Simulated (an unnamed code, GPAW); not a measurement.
# Polarisability and absorbance of two-dimensional BiSb (model structure), part 2 of 2

Aim: how much light one layer of BiSb (model structure) absorbs, and at which energies. The structure is a model built here, which may or may not match a known phase. The cell is first relaxed with the unnamed code.

GPAW 26.7.0; DFT, revPBE, plane-wave PAW (GPAW data sets), scalar-relativistic, RPA, optical limit.

So far: The starting structure; Relaxation.

## Step 3: Ground state

First the ground state: is it a metal or has it a gap?

This step: DFT, revPBE, plane-wave PAW (GPAW data sets), scalar-relativistic, ground state (GPAW 26.7.0).

The cell differs from the one that the last finished run ended in (c 26.866 → 17.392 Å).

File gs.py:

```python
from ase import Atoms
from ase.dft.bandgap import bandgap
from gpaw import GPAW, PW, FermiDirac

atoms = Atoms(['Bi', 'Sb'],
              cell=[[4.293069897525, 0.000000002814, 0.000000000000],
                    [2.146534946325, 3.717907592886, 0.000000000000],
                    [0.000000000000, 0.000000000000, 17.392223070000]],
              scaled_positions=[[1.000000000000, 1.000000000000, 0.451981672600],
                                [0.666666666667, 0.666666666667, 0.548018327400]],
              pbc=[True, True, False])
atoms.calc = GPAW(mode=PW(500), xc='revPBE', kpts={'size': (6, 6, 1), 'gamma': True},
                  occupations=FermiDirac(0.05), maxiter=150, txt='gs.txt')
print('energy (eV)', atoms.get_potential_energy())
print('Fermi level (eV)', atoms.calc.get_fermi_level())
print('valence electrons', atoms.calc.get_number_of_electrons())
print('gap (eV)', bandgap(atoms.calc, output=None)[0])
print('direct gap (eV)', bandgap(atoms.calc, direct=True, output=None)[0])
atoms.calc.write('gs.gpw')
```

Started as:

```
$ OMP_NUM_THREADS=1 python gs.py
```

Numbers of over 12 decimals in the logs are rounded to 6 here.

What it wrote:

```text
__  _  _
 | _ |_)|_||  |
 |__||  | ||/\| - 26.7.0

Versions:
  Python: 3.12.14
  ASE:    3.29.0
  Numpy:  2.5.5
  Scipy:  1.18.1
  Libxc:  7.0.0

Input parameters:
  mode=PW(ecut=500.0),
  kpts=MonkhorstPack(size=(6, 6, 1), gamma=True),
  maxiter=150,
  occupations=Occupations(name='fermi-dirac', width=0.05, fixmagmom=False),
  xc=XC(name='revPBE')

Diagonalizing LCAO Hamiltonian
Converting LCAO to pw mode

       Sb

             Bi

Atoms  # Å, Bohr magnetons
|   | symbol |        x |        y |        z |    initial magnetic moments |
| 0 |     Bi | 6.439605 | 3.717908 | 7.860966 | ( 0.0000,  0.0000,  0.0000) |
| 1 |     Sb | 4.293070 | 2.478605 | 9.531257 | ( 0.0000,  0.0000,  0.0000) |

Unit cell  # Å
| periodic |        x |        y |         z |   lengths |    angles |
|      yes | 4.293070 | 0.000000 |  0.000000 |  4.293070 | 90.000000 |
|      yes | 2.146535 | 3.717908 |  0.000000 |  4.293070 | 90.000000 |
|       no | 0.000000 | 0.000000 | 17.392223 | 17.392223 | 60.000000 |

Number of symmetries: 6
Symmetry operations  # r_c * U_cc + t_c -> r_c
|   | kind |            matrix            |
| 0 |  E   |  1, 0, 0,  0, 1, 0,  0, 0, 1 |
| 1 |  σ   |  1,-1, 0,  0,-1, 0,  0, 0, 1 |
| 2 |  σ   |  0, 1, 0,  1, 0, 0,  0, 0, 1 |
| 3 |  C3  |  0,-1, 0,  1,-1, 0,  0, 0, 1 |
| 4 |  C3  | -1, 1, 0, -1, 0, 0,  0, 0, 1 |
| 5 |  σ   | -1, 0, 0, -1, 1, 0,  0, 0, 1 |

BZ-sampling:
  Number of BZ points: 36
  Number of IBZ points: 7

  Monkhorst-Pack size: [6, 6, 1]
  Monkhorst-Pack shift: [0.083333, 0.083333, 0.0]

K-points  # in reciprocal-cell coordinates
|   |                                coordinates |     weight |
| 0 | (  0.00000000,   0.00000000,   0.00000000) | 0.02777778 |
| 1 | (  0.16666667,   0.16666667,   0.00000000) | 0.16666667 |
| 2 | (  0.33333333,  -0.33333333,   0.00000000) | 0.05555556 |
| 3 | (  0.33333333,   0.16666667,   0.00000000) | 0.16666667 |
| 4 | (  0.33333333,   0.33333333,   0.00000000) | 0.16666667 |
| 5 | (  0.50000000,   0.33333333,   0.00000000) | 0.33333333 |
| 6 | (  0.50000000,   0.50000000,   0.00000000) | 0.08333333 |

Plane wave coefficients: 7065
Cutoff: 500.0 eV

Spin-components: 1 (collinear spins)
Bands:           18
Projectors:      12
Spin-degeneracy: 2
Datatype:        complex128

Parallelization:
  kpt:    1
  domain: 1
  band:   1

Density:
  Valence electrons: 30.0
  Components: 1
  Grid points: [24 24 90]
  Charge: 0.0  # |e|

Potential:
  Grid points: [24 24 90]

species:
  Bi:
    name:    Bismuth
    id:
    Z:       83.0
    valence: 15
    core:    68
    charge:  0.0  # [|e|]
    compensation charges:
      type: gauss
      rc: 0.38  # [Å]
      lmax: 2
    cutoffs:
      filter: 2.23  # [Å]
      core: 2.33  # [Å]
    projectors
    | kind |    occ | energy [eV] | rcut [Å] |
    |   6s |  2.000 |     -14.319 |    1.286 |
    |   6p |  3.000 |      -4.519 |    1.275 |
    |   5d | 10.000 |     -27.088 |    1.349 |
    |    s |        |      12.892 |    1.286 |
    |    p |        |      22.692 |    1.275 |
    |    d |        |       0.123 |    1.349 |

    Using partial waves for Bi as LCAO basis

  Sb:
    name:    Antimony
    id:
    Z:       51.0
    valence: 15
    core:    36
    charge:  0.0  # [|e|]
    compensation charges:
      type: gauss
      rc: 0.36  # [Å]
      lmax: 2
    cutoffs:
      filter: 2.23  # [Å]
      core: 2.23  # [Å]
    projectors
    | kind |    occ | energy [eV] | rcut [Å] |
    |   5s |  2.000 |     -12.751 |    1.154 |
    |   5p |  3.000 |      -4.783 |    1.233 |
    |   4d | 10.000 |     -33.492 |    1.196 |
    |    s |        |      14.460 |    1.154 |
    |    p |        |      22.428 |    1.233 |
    |    d |        |      -6.280 |    1.196 |

    Using partial waves for Sb as LCAO basis

Reference energy: -761147.778305  # eV

eigensolver:
  PPCG
  Converge bands: occupied
  niter=2

density mixing:
  MSR1-Mixer
  Pratt-step length: 0.05
  Maximum mixing coefficient: 0.75
  Old densities: 10
  SVD Regularization: 0.005
  Good broyden scale: 1.0
  Trust region scale: 1.0
  Backstep threshold: 4.0
  History deletion threshold: 6.0
  Fourier metric: weight=20.0, sigma=0.015

occupation numbers:
  Fermi-Dirac:
    width: 0.0500  # eV

poisson solver:
  ecut: 4000.0  # eV

xc functional:
  name: revPBE with 2 nearest neighbor stencil

convergence criteria:
- Maximum [total energy] change in last 3 cyles: 0.0005 eV / valence electron
- Maximum integral of absolute [dens]ity change: 0.0001 electrons / valence electron
- Maximum integral of absolute [eigenst]ate change: 4e-08 eV^2 / valence electron
maximum number of iterations: 150

SCF iterations
|iter     |      energy | eigst |  dens |
|iter:   1||   -8.386788 | +0.27 |       |
|iter:   2||   -8.383377 | -1.81 | -1.49 |
|iter:   3||   -8.401532 | -2.59 | -1.53 |
|iter:   4||   -8.376550 | -2.06 | -1.74 |
|iter:   5||   -8.377573 | -3.02 | -2.44 |
|iter:   6||   -8.378023c| -3.92 | -2.78 |
|iter:   7||   -8.378183c| -4.32 | -3.19 |
|iter:   8||   -8.378198c| -4.95 | -3.85 |
|iter:   9||   -8.378201c| -5.70 | -4.32c|
|iter:  10||   -8.378201c| -6.37 | -4.80c|
|iter:  11||   -8.378201c| -7.17 | -4.95c|
|iter:  12||   -8.378201c| -7.63c| -5.63c|

Converged in 12 steps
Energy contributions relative to reference atoms: (reference = -761147.778305)

Energy contributions:
  Kinetic:          13.544752
  Coulomb:         -14.075246
  Zero:             -1.323851
  External:          0.000000
  Xc:               -6.523854
  Entropy:          -0.000004
  Spinorbit:         0.000000
  ----------------------------
  Free energy:      -8.378203
  Extrapolated:     -8.378201

dipole moment: (-6.430709, 15.526948, -0.070515)  # |e|*Ang

Fermi level: -1.527
Eigenvalues  # (at kpt = [0.000, 0.000, 0.000])
| band index |      eig [eV] | occ [0-2] |
|          0 |       -30.426 |     2.000 |
|        ... |               |           |
|          7 |       -24.495 |     2.000 |
|          8 |       -24.495 |     2.000 |
|          9 |       -24.486 |     2.000 |
|         10 |       -13.617 |     2.000 |
|         11 |        -8.996 |     2.000 |
|         12 |        -2.492 |     2.000 |
|         13 |        -2.046 |     2.000 |
|         14 |        -2.046 |     2.000 |
|         15 |        -1.042 |     0.000 |
|         16 |         0.636 |     0.000 |
|         17 |         0.636 |     0.000 |

Gap: 1.004 eV
Transition (v -> c):
  (s=0, k=0, n=14, [0.00, 0.00, 0.00]) -> (s=0, k=0, n=15, [0.00, 0.00, 0.00])
No difference between direct/indirect transitions
vacuum-level: 2.486  # V

--- standard output ---
energy (eV) -8.378201
Fermi level (eV) -1.526957
valence electrons 30.0
gap (eV) 1.003958
direct gap (eV) 1.003958
```

This step gave:

- energy: -8.378 eV
- Fermi energy: -1.527 eV
- gap on the k-mesh: 1.004 eV
- direct gap on the mesh: 1.004 eV
- electrons: 30

There is a gap, 1.00 eV on this mesh (points off the mesh can give less), so no carriers' term is needed.

## Step 4: Bands for the response

At the fixed density, many empty bands are solved on the mesh of the response, since the spectrum sums over them.

This step: DFT, revPBE, plane-wave PAW (GPAW data sets), scalar-relativistic, bands at fixed density (GPAW 26.7.0).

File nscf.py:

```python
from ase.dft.bandgap import bandgap
from gpaw import GPAW, FermiDirac

calc = GPAW('gs.gpw').fixed_density(kpts={'size': (18, 18, 1), 'gamma': True}, nbands=60, convergence={'bands': 54},
                                    occupations=FermiDirac(0.001), txt='nscf.txt')
print('gap (eV)', bandgap(calc, output=None)[0])
print('direct gap (eV)', bandgap(calc, direct=True, output=None)[0])
print('top band over the Fermi level (eV)', min(calc.get_eigenvalues(kpt=k)[53] for k in range(len(calc.get_ibz_k_points()))) - calc.get_fermi_level())
calc.write('full.gpw', mode='all')
```

Started as:

```
$ OMP_NUM_THREADS=1 python nscf.py
```

What it wrote:

```text
Diagonalizing LCAO Hamiltonian
Converting LCAO to pw mode
convergence criteria:
- Maximum integral of absolute [eigenst]ate change: 4e-08 eV^2 / valence electron
maximum number of iterations: 150

SCF iterations
|iter     |      energy | eigst |  dens |
|iter:   1||             | +3.58 |       |
|iter:   2||             | +2.22 |       |
|iter:   3||             | +1.43 |       |
|iter:   4||             | +0.36 |       |
|iter:   5||             | -0.45 |       |
|iter:   6||             | -1.39 |       |
|iter:   7||             | -2.09 |       |
|iter:   8||             | -2.89 |       |
|iter:   9||             | -3.52 |       |
|iter:  10||             | -4.26 |       |
|iter:  11||             | -4.87 |       |
|iter:  12||             | -5.55 |       |
|iter:  13||             | -6.08 |       |
|iter:  14||             | -6.70 |       |
|iter:  15||             | -7.18 |       |
|iter:  16||             | -7.65c|       |
SCF steps: 16
  __  _  _
 | _ |_)|_||  |
 |__||  | ||/\| - 26.7.0

Versions:
  Python: 3.12.14
  ASE:    3.29.0
  Numpy:  2.5.5
  Scipy:  1.18.1
  Libxc:  7.0.0

Input parameters:
  mode=PW(ecut=500.0),
  convergence={'bands': 54},
  gpts=array([24, 24, 90]),
  kpts=MonkhorstPack(size=(18, 18, 1), gamma=True),
  maxiter=150,
  nbands=60,
  occupations=Occupations(name='fermi-dirac', width=0.001, fixmagmom=False),
  parallel={},
  xc=XC(name='revPBE')

--- standard output ---
gap (eV) 1.003958
direct gap (eV) 1.003958
top band over the Fermi level (eV) 15.837970
```

## Step 5: Dielectric function, RPA

Local fields let the induced charge screen the field inside the cell, which as a rule lowers ε, most along directions where the density is uneven.

This step: DFT, revPBE, plane-wave PAW (GPAW data sets), scalar-relativistic, RPA, optical limit (GPAW 26.7.0).

File df.py:

```python
from gpaw.response.df import DielectricFunction

df = DielectricFunction('full.gpw', frequencies={'type': 'nonlinear', 'domega0': 0.03, 'omega2': 8},
                        ecut=80,
                        eta=0.1,
                        nbands=54,
                        truncation='2D',
                        txt='df.txt')
for direction in ['x', 'z']:
    df.get_polarizability(xc='RPA', direction=direction, filename=f'df_{direction}.csv')
```

Started as:

```
$ OMP_NUM_THREADS=1 python df.py
```

What it wrote:

```text
Using integrator: PointIntegrator
NonLinearFrequencyDescriptor(from 0.000 to 46.201 eV, 455 points)
Nonperiodic BCs:  [False False  True]
Using integrator: PointIntegrator
NonLinearFrequencyDescriptor(from 0.000 to 46.201 eV, 455 points)
Nonperiodic BCs:  [False False  True]

Calculating chi0 body with:
    Ground state adapter containing:
    Number of spins: 1
    Number of kpoints: 324
    Number of irreducible kpoints: 37
    Number of completely occupied states: 15
    Number of partially occupied states: 15

    Linear response parametrization:
    q_c: [0.0, 0.0, 0.0]
    Number of frequency points: 455
    Planewave cutoff: 80.0
    Number of bands: 54
    Number of planewaves: 439
    Broadening (eta): 0.1

Integrating chi0 body.

Symmetries of q_c:
    Direct symmetries (Uq -> q): 6
    Indirect symmetries (TUq -> q): 6
In total 12 allowed symmetries.

37 groups of equivalent kpoints. 88.580247% reduction.

Integral kind: spectral function

Calculating chi0 optical extensions with:
    Ground state adapter containing:
    Number of spins: 1
    Number of kpoints: 324
    Number of irreducible kpoints: 37
    Number of completely occupied states: 15
    Number of partially occupied states: 15

    Linear response parametrization:
    Number of frequency points: 455
    Planewave cutoff: 80.0
    Number of bands: 54
    Number of planewaves: 439
    Broadening (eta): 0.1
Integrating chi0 head and wings.

Symmetries of q_c:
    Direct symmetries (Uq -> q): 6
    Indirect symmetries (TUq -> q): 6
In total 12 allowed symmetries.

37 groups of equivalent kpoints. 88.580247% reduction.

Integral kind: spectral function wings
```

Numbers from this step:

```
static polarisability along x : 5.872 Å
strongest absorbance peak     : 3.299 eV
peak absorbance               : 14.43 %
```

The absorbance of the free sheet, E ∥ x has structure finer than the step of the table below, so its rows give means over 0.5 eV, whole bins alone (the curve runs from 0 to 15.8 eV). Peaks (eV: height): 2.43: 11.5, 3.30: 14.4, 3.85: 11.3, 4.79: 10.3, 14.77: 3.36.

Values under the direct gap are tails of Lorentzian lines. Absorbance of the free sheet, E ∥ x against photon energy; means over each step:

| photon energy (eV) | absorbance of the free sheet, E ∥ x (%) |
| --- | --- |
| 0.5 | 0.0876 |
| 1.0 | 1.20 |
| 1.5 | 2.62 |
| 2.0 | 8.01 |
| 2.5 | 10.2 |
| 3.0 | 11.0 |
| 3.5 | 11.2 |
| 4.0 | 10.3 |
| 4.5 | 9.15 |
| 5.0 | 8.19 |
| 5.5 | 5.51 |
| 6.0 | 4.47 |
| 6.5 | 3.98 |
| 7.0 | 4.07 |
| 7.5 | 3.29 |
| 8.0 | 2.92 |
| 8.5 | 3.00 |
| 9.0 | 3.04 |
| 9.5 | 2.24 |
| 10.0 | 1.97 |
| 10.5 | 1.91 |
| 11.0 | 1.78 |
| 11.5 | 1.53 |
| 12.0 | 1.54 |
| 12.5 | 1.62 |
| 13.0 | 1.49 |
| 13.5 | 1.43 |
| 14.0 | 1.65 |
| 14.5 | 2.21 |
| 15.0 | 2.42 |
| 15.5 | 1.46 |

The Im polarisability per area has structure finer than the step of the table below, so its rows give means over 0.5 eV, whole bins alone (the curve runs from 0 to 15.8 eV). Peaks (eV: height): E ∥ x 1.01: 3.19, 1.42: 4.30, 2.06: 8.58, 2.39: 8.47, 3.30: 8.08; E ∥ z 13.51: 0.766, 15.54: 1.04.

Values under the direct gap are tails of Lorentzian lines. The Im polarisability per area by photon energy; means over each step:

| photon energy (eV) | E ∥ x (Å) | E ∥ z (Å) |
| --- | --- | --- |
| 0.5 | 0.239 | 3.9e-4 |
| 1.0 | 1.87 | 9.5e-4 |
| 1.5 | 2.84 | 0.00319 |
| 2.0 | 6.82 | 0.0123 |
| 2.5 | 7.23 | 0.0115 |
| 3.0 | 6.51 | 0.0148 |
| 3.5 | 5.73 | 0.0177 |
| 4.0 | 4.56 | 0.0284 |
| 4.5 | 3.53 | 0.0604 |
| 5.0 | 2.85 | 0.123 |
| 5.5 | 1.67 | 0.0865 |
| 6.0 | 1.23 | 0.0479 |
| 6.5 | 1.00 | 0.0442 |
| 7.0 | 0.953 | 0.0566 |
| 7.5 | 0.716 | 0.141 |
| 8.0 | 0.591 | 0.137 |
| 8.5 | 0.572 | 0.165 |
| 9.0 | 0.547 | 0.150 |
| 9.5 | 0.380 | 0.197 |
| 10.0 | 0.317 | 0.191 |
| 10.5 | 0.292 | 0.238 |
| 11.0 | 0.260 | 0.277 |
| 11.5 | 0.212 | 0.280 |
| 12.0 | 0.205 | 0.360 |
| 12.5 | 0.207 | 0.506 |
| 13.0 | 0.183 | 0.599 |
| 13.5 | 0.169 | 0.721 |
| 14.0 | 0.188 | 0.656 |
| 14.5 | 0.245 | 0.561 |
| 15.0 | 0.261 | 0.640 |
| 15.5 | 0.151 | 0.927 |

Re polarisability per area against photon energy:

| photon energy (eV) | E ∥ x (Å) | E ∥ z (Å) |
| --- | --- | --- |
| 0.0 | 5.87 | 0.343 |
| 0.5 | 6.29 | 0.344 |
| 1.0 | 6.86 | 0.347 |
| 1.5 | 5.37 | 0.353 |
| 2.0 | 7.02 | 0.361 |
| 2.5 | 1.37 | 0.356 |
| 3.0 | 1.24 | 0.369 |
| 3.5 | -1.55 | 0.380 |
| 4.0 | -1.65 | 0.400 |
| 4.5 | -1.69 | 0.431 |
| 5.0 | -2.86 | 0.392 |
| 5.5 | -2.11 | 0.333 |
| 6.0 | -1.71 | 0.360 |
| 6.5 | -1.24 | 0.402 |
| 7.0 | -1.15 | 0.447 |
| 7.5 | -1.15 | 0.509 |
| 8.0 | -0.891 | 0.436 |
| 8.5 | -0.814 | 0.453 |
| 9.0 | -0.805 | 0.437 |
| 9.5 | -0.740 | 0.470 |
| 10.0 | -0.679 | 0.494 |
| 10.5 | -0.569 | 0.485 |
| 11.0 | -0.586 | 0.518 |
| 11.5 | -0.472 | 0.515 |
| 12.0 | -0.444 | 0.637 |
| 12.5 | -0.412 | 0.622 |
| 13.0 | -0.370 | 0.510 |
| 13.5 | -0.337 | 0.396 |
| 14.0 | -0.287 | 0.288 |
| 14.5 | -0.226 | 0.250 |
| 15.0 | -0.424 | 0.446 |
| 15.5 | -0.381 | 0.259 |

## Step 6: What came out

```json
{
  "static polarisability along x": "5.87 Å",
  "strongest absorbance peak": "3.30 eV",
  "peak absorbance": "14.4 %"
}
```

In words: At this level (revPBE, RPA) the BiSb sheet has a static in-plane polarisability of 5.87 Å and absorbs 9.3 % of green light at normal incidence. In the base run the highest peak of the absorbance is 14.4 % of normally incident light, at 3.30 eV (E ∥ x, up to 16 eV). On the mesh the gap is 1.00 eV and the least direct gap 1.00 eV. Excitons and phonon-assisted transitions are missing; revPBE gaps are as a rule too small, which pulls the onset down and the polarisability up, while the missing spin-orbit coupling works the other way with such heavy atoms. Spin-orbit coupling is left out although heavy atoms are present. The sum runs over mesh points, so small or evenly spaced maxima can still be ripples of the mesh. The curves end at 16 eV, about where the summed bands run out. GPAW gives the polarisability directly, with the Coulomb interaction cut off across the sheet.

[Machine, clock and banner lines and Python warnings are left out of the logs.]

[Logs are printed without paths, hosts, clocks, repeated set-up lines and the standing remarks that a program may print on its own settings, such as how far it seeks lower states.]

[Hosts, paths, dates, database ids (printed as entryN), source tags and the programs' standing remarks are cut or masked in the printed files.]
